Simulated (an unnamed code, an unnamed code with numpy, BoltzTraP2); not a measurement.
# Strain and the band edges of LiHF2

What does a small strain do to the gap and valleys of LiHF2? The cell was relaxed beforehand at this level; its volume lies 4.2 % under that of the starting entry.

Method: DFT LDA, scalar-relativistic, plane waves, PAW, in the unnamed code.

This is a report of a sequence of runs, with most program output left out.

### Step 1. Set-up

Symmetry: R-3m, No. 166, trigonal system. Conventional cell: a = 2.886 Å, b = 2.886 Å, c = 12.989 Å, α = 90.00°, β = 90.00°, γ = 120.00°. Li has 6 F at 1.96 Å nearest. H has 2 F at 1.14 Å nearest. F has 1 H at 1.14 Å and 3 Li at 1.96 Å nearest. Farther neighbours and most contacts between anions are not listed.

### Step 2. Tight relaxation

The runs that follow take small differences, which need a base closer to rest than an ordinary relaxation gives.

input.yaml reads:

```yaml
crystal:
  lattice:
    - [1.4427882707, 0.8329940312, 4.3296108738]
    - [-1.4427882707, 0.8329940312, 4.3296108738]
    - [0.0, -1.6659885581, 4.3296107784]
  atoms:
    - { symbol: Li, position: [1.0, 0.0, 0.0] }
    - { symbol: H, position: [0.5, 0.5, 0.5] }
    - { symbol: F, position: [0.4125119008, 0.4125119008, 0.4125119008] }
    - { symbol: F, position: [0.5874880992, 0.5874880992, 0.5874880992] }
kpoints:
  mp_grid: { grid: [9, 9, 9] }
hamiltonian:
  xc: lda
scf:
  occupations: { method: fixed }
output:
  forces: true
  stress: true
  eigenvalues: true
relax:
  adjacent_minimum: "off"
  f_tol: 0.001
  max_steps: 60
  cell: { stress_tol: 0.01 }
```

Run with:

```sh
dft run input.yaml --threads 2 --pin off --max-ram 5120MiB --backend cpu --events-out ev --progress --plain --runs-dir out
```

Run time: 4.2 s. Hardware: 2 threads of Arm Neoverse V2, shared host; peak memory 0.31 GiB; 8 s of CPU time.

Little changed from the start: no atom moved by 0.005 Å and no cell edge by 0.1 %.

This step gave:

```yaml
free_energy: -1808.7788 eV
pressure: -0.006803 GPa
energy_per_atom: -452.1947 eV
volume_per_atom: 7.800 Å³
vbm_k: 0.3333, 0.4444, 0.4444
cbm_k: 0, 0, 0
gap_on_the_ground_state_mesh: 8.259 eV
direct_gap_on_the_ground_state_mesh: 8.479 eV
```

### Step 3. Curvature at the band edges

The curvature is taken from levels at small steps around each extremum, in 13 directions and at two step lengths.

input.yaml reads:

```yaml
crystal:
  lattice:
    - [1.4422707293, 0.8326952286, 4.3297484137]
    - [-1.4422707293, 0.8326952286, 4.3297484137]
    - [0.0, -1.6653909529, 4.3297483183]
  atoms:
    - { symbol: Li, position: [1.0, 0.0, 0.0] }
    - { symbol: H, position: [0.5, 0.5, 0.5] }
    - { symbol: F, position: [0.4125168872, 0.4125168872, 0.4125168872] }
    - { symbol: F, position: [0.5874831128, 0.5874831128, 0.5874831128] }
kpoints:
  mp_grid: { grid: [9, 9, 9] }
hamiltonian:
  xc: lda
scf:
  occupations: { method: gaussian, width: 0.01 }
  n_extra_bands: 10
output:
  eigenvalues: true
  eigenstates:
    kpoints:
      - [0.0, 0.0, 0.0]
      - [0.001836356, -0.001836356, 0.0]
      - [0.00106022, 0.00106022, -0.002120442]
      - [0.005512807, 0.005512807, 0.005512807]
      - [0.002048189, -0.000548811, -0.001499379]
      - [0.000548811, -0.002048189, 0.001499379]
      - [0.005196643, 0.002599643, 0.003898143]
      - [-0.002599643, -0.005196643, -0.003898143]
      [... 98 more points cut here ...]
checkpoint:
  read: start.run
  write: ck
  compress: false
  write_wavefunctions: false
  write_every: 100000
```

The job ended after 2.1 s (2 threads; peak memory 0.29 GiB; 3.9 s of CPU time).

Numbers from this step:

```yaml
gap: 8.255 eV
least_direct_gap_at_the_extrema: 8.479 eV
```

Principal masses from central differences at 0.008 and 0.03 1/Å; none where several bands meet, where no mass tensor could be fitted or where the gap at the point is too small for a parabola. Band extrema:

```tsv
band	point	k1	k2	k3	valleys in the zone	degeneracy	E - E_VBM (eV)	direct gap there (eV)	m1 (m_e)	m2 (m_e)	m3 (m_e)	DOS mass of one valley (m_e)	conductivity mass (m_e)	non-parabolicity (1/eV)
conduction	Γ	0	0	0	1	1	8.255	8.479	0.752	0.753	0.807	0.771	0.77	-
valence	(0.38,0.44,0.44)	0.3769	0.4428	0.4428	6	1	0	9.209	1.89	3.8	39.1	6.55	3.67	-
```

The refined gap is 8.255 eV, 3 meV under the value on the ground-state mesh, which misses an extremum.

### Step 4. Strained cell: uniform, +0.5 %

Uniform scaling of the cell gives the volume potentials and the stiffness against it.

The cell differs from the one that the last finished run ended in (a 4.639 → 4.662 Å, b 4.639 → 4.662 Å, c 4.639 → 4.662 Å).

input.yaml reads:

```yaml
crystal:
  lattice:
    - [1.449482083, 0.8368587047, 4.3513971557]
    - [-1.449482083, 0.8368587047, 4.3513971557]
    - [0.0, -1.6737179077, 4.3513970599]
  atoms:
    - { symbol: Li, position: [1.0, 0.0, 0.0] }
    - { symbol: H, position: [0.5, 0.5, 0.5] }
    - { symbol: F, position: [0.4125168872, 0.4125168872, 0.4125168872] }
    - { symbol: F, position: [0.5874831128, 0.5874831128, 0.5874831128] }
kpoints:
  mp_grid: { grid: [9, 9, 9] }
hamiltonian:
  xc: lda
scf:
  occupations: { method: gaussian, width: 0.01 }
  n_extra_bands: 7
output:
  forces: true
  stress: true
  eigenvalues: true
  eigenstates:
    kpoints:
      - [0.0, 0.0, 0.0]
      - [-0.376890262, -0.442775543, -0.442775543]
      - [-0.442775543, -0.376890262, -0.442775543]
      - [-0.442775543, -0.442775543, -0.376890262]
  write_potential: true
  volumetric_format: npy
relax:
  adjacent_minimum: "off"
  f_tol: 0.002
  max_steps: 30
```

Wall time 4.9 s (2 threads); peak memory 0.3 GiB; 9.3 s of CPU time.

No atom moved by 0.005 Å in the relaxation.

From the run's Fermi level; bands 1 to 9 are filled. Levels at the listed points:

```tsv
k1	k2	k3	band 7 (eV)	band 8 (eV)	band 9 (eV)	band 10 (eV)	band 11 (eV)	band 12 (eV)
0	0	0	-4.409	-4.304	-4.304	4.093	8.816	12.96
-0.3769	-0.4428	-0.4428	-4.721	-4.178	-4.089	5.064	8.487	11.86
-0.4428	-0.3769	-0.4428	-4.721	-4.178	-4.089	5.064	8.487	11.86
-0.4428	-0.4428	-0.3769	-4.721	-4.178	-4.089	5.064	8.487	11.86
```

The pressure is -1.03 GPa.

### Step 5. Strained cell: uniform, -0.5 %

The opposite sign, so that central differences cancel the even orders.

The cell differs from the one that the last finished run ended in (a 4.662 → 4.616 Å, b 4.662 → 4.616 Å, c 4.662 → 4.616 Å).

input.yaml, as its differences from that of step 4:

```diff
@@ -2,5 +2,5 @@
   lattice:
-    - [1.449482083, 0.8368587047, 4.3513971557]
-    - [-1.449482083, 0.8368587047, 4.3513971557]
-    - [0.0, -1.6737179077, 4.3513970599]
+    - [1.4350593757, 0.8285317524, 4.3080996716]
+    - [-1.4350593757, 0.8285317524, 4.3080996716]
+    - [0.0, -1.6570639981, 4.3080995767]
   atoms:
```

Wall time 4.6 s (2 threads); peak memory 0.31 GiB.

Hardly anything moved in the relaxation; the energy changed by under 0.2 meV an atom.

From the run's Fermi level; bands 1 to 9 are filled. Levels at the listed points:

```tsv
k1	k2	k3	band 7 (eV)	band 8 (eV)	band 9 (eV)	band 10 (eV)	band 11 (eV)	band 12 (eV)
0	0	0	-4.466	-4.394	-4.394	4.166	8.905	13.27
-0.3769	-0.4428	-0.4428	-4.817	-4.256	-4.163	5.103	8.735	11.92
-0.4428	-0.3769	-0.4428	-4.817	-4.256	-4.163	5.103	8.735	11.92
-0.4428	-0.4428	-0.3769	-4.817	-4.256	-4.163	5.103	8.735	11.92
```

The pressure is 1.10 GPa.

### Step 6. Strained cell: along x, +0.5 %

A stretch along x gives the potentials and stresses for that axis.

input.yaml, as its differences from that of step 5:

```diff
@@ -2,5 +2,5 @@
   lattice:
-    - [1.4350593757, 0.8285317524, 4.3080996716]
-    - [-1.4350593757, 0.8285317524, 4.3080996716]
-    - [0.0, -1.6570639981, 4.3080995767]
+    - [1.449482083, 0.8326952286, 4.3297484137]
+    - [-1.449482083, 0.8326952286, 4.3297484137]
+    - [0.0, -1.6653909529, 4.3297483183]
   atoms:
```

The job ended after 8.8 s (2 threads; peak memory 0.35 GiB; 17 s of CPU time).

Hardly anything moved in the relaxation; the energy changed by under 0.2 meV an atom.

From the run's Fermi level; bands 1 to 9 are filled. Levels at the listed points:

```tsv
k1	k2	k3	band 7 (eV)	band 8 (eV)	band 9 (eV)	band 10 (eV)	band 11 (eV)	band 12 (eV)
0	0	0	-4.419	-4.347	-4.335	4.116	8.846	13.1
-0.3769	-0.4428	-0.4428	-4.756	-4.21	-4.113	5.071	8.583	11.89
-0.4428	-0.3769	-0.4428	-4.756	-4.21	-4.113	5.071	8.583	11.89
-0.4428	-0.4428	-0.3769	-4.768	-4.201	-4.122	5.072	8.581	11.89
```

### Step 7. Strained cell: along x, -0.5 %

The same strain reversed: the difference of the two runs gives the linear term.

input.yaml, as its differences from that of step 6:

```diff
@@ -2,4 +2,4 @@
   lattice:
-    - [1.449482083, 0.8326952286, 4.3297484137]
-    - [-1.449482083, 0.8326952286, 4.3297484137]
+    - [1.4350593757, 0.8326952286, 4.3297484137]
+    - [-1.4350593757, 0.8326952286, 4.3297484137]
     - [0.0, -1.6653909529, 4.3297483183]
```

Wall time 8.2 s (2 threads); peak memory 0.35 GiB; 16 s of CPU time.

No atom moved by 0.005 Å in the relaxation.

From the run's Fermi level; bands 1 to 9 are filled. Levels at the listed points:

```tsv
k1	k2	k3	band 7 (eV)	band 8 (eV)	band 9 (eV)	band 10 (eV)	band 11 (eV)	band 12 (eV)
0	0	0	-4.46	-4.369	-4.356	4.137	8.871	13.12
-0.3769	-0.4428	-0.4428	-4.784	-4.229	-4.143	5.091	8.633	11.88
-0.4428	-0.3769	-0.4428	-4.784	-4.229	-4.143	5.091	8.633	11.88
-0.4428	-0.4428	-0.3769	-4.773	-4.238	-4.134	5.09	8.635	11.88
```

### Step 8. Strained cell: along z, +0.5 %

A stretch along z gives the potentials and stresses for that axis.

input.yaml, as its differences from that of step 7:

```diff
@@ -2,5 +2,5 @@
   lattice:
-    - [1.4350593757, 0.8326952286, 4.3297484137]
-    - [-1.4350593757, 0.8326952286, 4.3297484137]
-    - [0.0, -1.6653909529, 4.3297483183]
+    - [1.4422707293, 0.8326952286, 4.3513971557]
+    - [-1.4422707293, 0.8326952286, 4.3513971557]
+    - [0.0, -1.6653909529, 4.3513970599]
   atoms:
```

Elapsed: 5 s, on 2 threads; peak memory 0.3 GiB; 9.6 s of CPU time.

From the run's Fermi level; bands 1 to 9 are filled. Levels at the listed points:

```tsv
k1	k2	k3	band 7 (eV)	band 8 (eV)	band 9 (eV)	band 10 (eV)	band 11 (eV)	band 12 (eV)
0	0	0	-4.447	-4.324	-4.324	4.115	8.843	12.98
-0.3769	-0.4428	-0.4428	-4.739	-4.202	-4.111	5.085	8.54	11.85
-0.4428	-0.3769	-0.4428	-4.739	-4.202	-4.111	5.085	8.54	11.85
-0.4428	-0.4428	-0.3769	-4.739	-4.202	-4.111	5.085	8.54	11.85
```

### Step 9. Strained cell: along z, -0.5 %

input.yaml, as its differences from that of step 8:

```diff
@@ -2,5 +2,5 @@
   lattice:
-    - [1.4422707293, 0.8326952286, 4.3513971557]
-    - [-1.4422707293, 0.8326952286, 4.3513971557]
-    - [0.0, -1.6653909529, 4.3513970599]
+    - [1.4422707293, 0.8326952286, 4.3080996716]
+    - [-1.4422707293, 0.8326952286, 4.3080996716]
+    - [0.0, -1.6653909529, 4.3080995767]
   atoms:
```

The job ended after 4.8 s (2 threads; peak memory 0.31 GiB; 9.3 s of CPU time).

From the run's Fermi level; bands 1 to 9 are filled. Levels at the listed points:

```tsv
k1	k2	k3	band 7 (eV)	band 8 (eV)	band 9 (eV)	band 10 (eV)	band 11 (eV)	band 12 (eV)
0	0	0	-4.426	-4.374	-4.374	4.143	8.879	13.24
-0.3769	-0.4428	-0.4428	-4.798	-4.232	-4.141	5.082	8.681	11.92
-0.4428	-0.3769	-0.4428	-4.798	-4.232	-4.141	5.082	8.681	11.92
-0.4428	-0.4428	-0.3769	-4.798	-4.232	-4.141	5.082	8.681	11.92
```

### Step 10. Deformation potentials

Levels of different cells share no zero. Differences between bands need none; single edges are taken against a deep semicore band.

This step: DFT LDA, scalar-relativistic, plane waves, PAW (unnamed code with numpy post-processing).

Numbers from this step:

| Property | Result |
| --- | --- |
| conduction volume potential | -2.109 eV, from the deepest semicore band |
| valence volume potential | 2.809 eV, from the deepest semicore band |
| longitudinal constants | 87.5, 87.5, 249.2 GPa, along x, y and z of the run's Cartesian frame, ions relaxed |
| modulus for uniform scaling (Voigt) | 70.9 GPa |
| bulk modulus | 56.1 GPa |
| volume deformation potential of the gap | -4.918 eV, dE_gap/dlnV |
| pressure coefficient of the gap | 81.4 meV/GPa |

Central differences at +-0.005; hydro per unit volume strain; mean over a degenerate set; potential at the nuclei: smooth potential under a Gaussian of 0.2 Å, mean over atoms; neither reference gives absolute potentials. Deformation, by row:

```tsv
strain	band	point	kx (Å⁻¹)	ky (Å⁻¹)	kz (Å⁻¹)	dE/d(strain), from the electrostatic potential at the nuclei (eV)	the same from the deepest semicore band (eV)	lowest branch less the mean (eV)	highest branch less the mean (eV)
hydro	conduction	Γ	0	0	0	-	-2.109	-	-
hydro	valence	(0.38,0.44,0.44)	0.144	0.083	-0.611	-	2.809	-	-
xx	conduction	Γ	0	0	0	-	-3.137	-	-
xx	valence	(0.38,0.44,0.44)	0.144	0.083	-0.611	-	1.915	-	-
xx	valence	(0.38,0.44,0.44)	0	-0.166	-0.611	-	0.167	-	-
zz	conduction	Γ	0	0	0	-	-0.096	-	-
zz	valence	(0.38,0.44,0.44)	0.144	0.083	-0.611	-	5.744	-	-
```

One per cent more volume, by uniform scaling, moves the gap of 8.26 eV by -49 meV.

### Step 11. Outcome

| Quantity | Value |
| --- | --- |
| conduction volume potential | -2.109 eV, from the deepest semicore band |
| valence volume potential | 2.809 eV, from the deepest semicore band |
| longitudinal constants | 87.5, 87.5, 249.2 GPa, along x, y and z of the run's Cartesian frame, ions relaxed |
| modulus for uniform scaling (Voigt) | 70.9 GPa |
| bulk modulus | 56.1 GPa |
| volume deformation potential of the gap | -4.918 eV, dE_gap/dlnV |
| pressure coefficient of the gap | 81.4 meV/GPa |

What this shows: The gap changes by -4.92 eV per unit of uniform volume strain, and by 81 meV per GPa of hydrostatic pressure. Uniform shrinking of the cell opens the gap. Differences between bands need no reference. Shifts of a single edge depend on the reference, and the one used here is not absolute. A valley off the symmetry points is so flat that its masses mean little at room temperature. Heavy hole masses rest on level differences of a few meV, which the changing plane-wave count disturbs at this cutoff; they can be off by a quarter. Below cubic symmetry pressure strains the axes unequally, so the pressure coefficient is built from the potentials along the axes and differs from −a/B.

[Launcher and loader lines and one remark on files are left out of these logs.]

[Logs are printed without paths, hosts, clocks, repeated set-up lines and the standing remarks that a program may print on its own settings, such as how far it seeks lower states.]

[Hosts, paths, dates, database ids (printed as entryN), source tags and the programs' standing remarks are cut or masked in the printed files.]
